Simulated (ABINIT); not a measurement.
Two runs on BAs (F-43m).

```xyz
2
Lattice="0.0000 2.3885 2.3885 2.3885 0.0000 2.3885 2.3885 2.3885 0.0000" Properties=species:S:1:pos:R:3 pbc="T T T"
B     0.0000    0.0000    0.0000
As    1.1942    1.1942    1.1942
```

The cell and positions come from the Crystallography Open Database and are kept as given unless a step says otherwise.

The first (ABINIT, G0W0 on LDA, norm-conserving files, 6×6×6 mesh, 95 bands, screening to 179.6 eV, Godby-Needs plasmon pole) moved the gap on the mesh from 1.24 eV to 1.90 eV.

Question: What gap does the second give (ABINIT, evGW0 on LDA, norm-conserving files, 6×6×6 mesh, 95 bands, screening to 179.6 eV, Godby-Needs plasmon pole, carried to self-consistency)?

1.97 eV, that is +0.08 eV from the first. Updating the levels in G widens the gap a little.

A denser mesh or path gives a starting gap of 1.15 eV: the GW mesh misses a band edge, so its gaps are not the fundamental one.

The many-body steps are scalar-relativistic: spin-orbit coupling is not in them.

Wall times in the study that this comes from, which may hold more runs than are used here (ABINIT, LDA, BAs, 2 atoms, cutoff 44 Ha), all on 4 MPI ranks of Arm Neoverse V1, shared host:

| run | k-mesh | bands | screening cutoff | frequencies | runs | wall time |
| --- | --- | --- | --- | --- | --- | --- |
| SCF | 8×8×8 | – | – | – | 1 | 17 s |
| states at fixed density | 6×6×6 | 103 | – | – | 1 | 68 s |
| screening | 6×6×6 | 95 | 6.6 Ha | plasmon pole | 1 | 2.5 min |
| G0W0 self-energy | 6×6×6 | 95 | 6.6 Ha | plasmon pole | 1 | 27 s |
| evGW0 self-energy, one cycle | 6×6×6 | 95 | 6.6 Ha | plasmon pole | 3 | 6.3 min each |

Each time is that of one step. Some steps read the files of earlier runs, which need not all be listed here.

[Paths, hosts, dates, memory and timing lines, banners, echoed tables and standing remarks are left out of the program output.]

[Logs are printed without paths, hosts, clocks, repeated set-up lines and the standing remarks that a program may print on its own settings, such as how far it seeks lower states.]

[Runs of the session that timed out or met a known fault of the program may be left out.]

[Hosts, paths, dates, database ids (printed as entryN), source tags and the programs' standing remarks are cut or masked in the printed files.]

[G0W0 gaps are taken among the corrected bands and points alone; a level outside them can change the order at an edge.]

[Where the unnamed code stands beside ABINIT at settings called matched, ABINIT's density can come from a denser mesh and the files from another edition; pairs whose starting gaps differed by over 0.03 eV were left out, so agreement reads better than it is.]
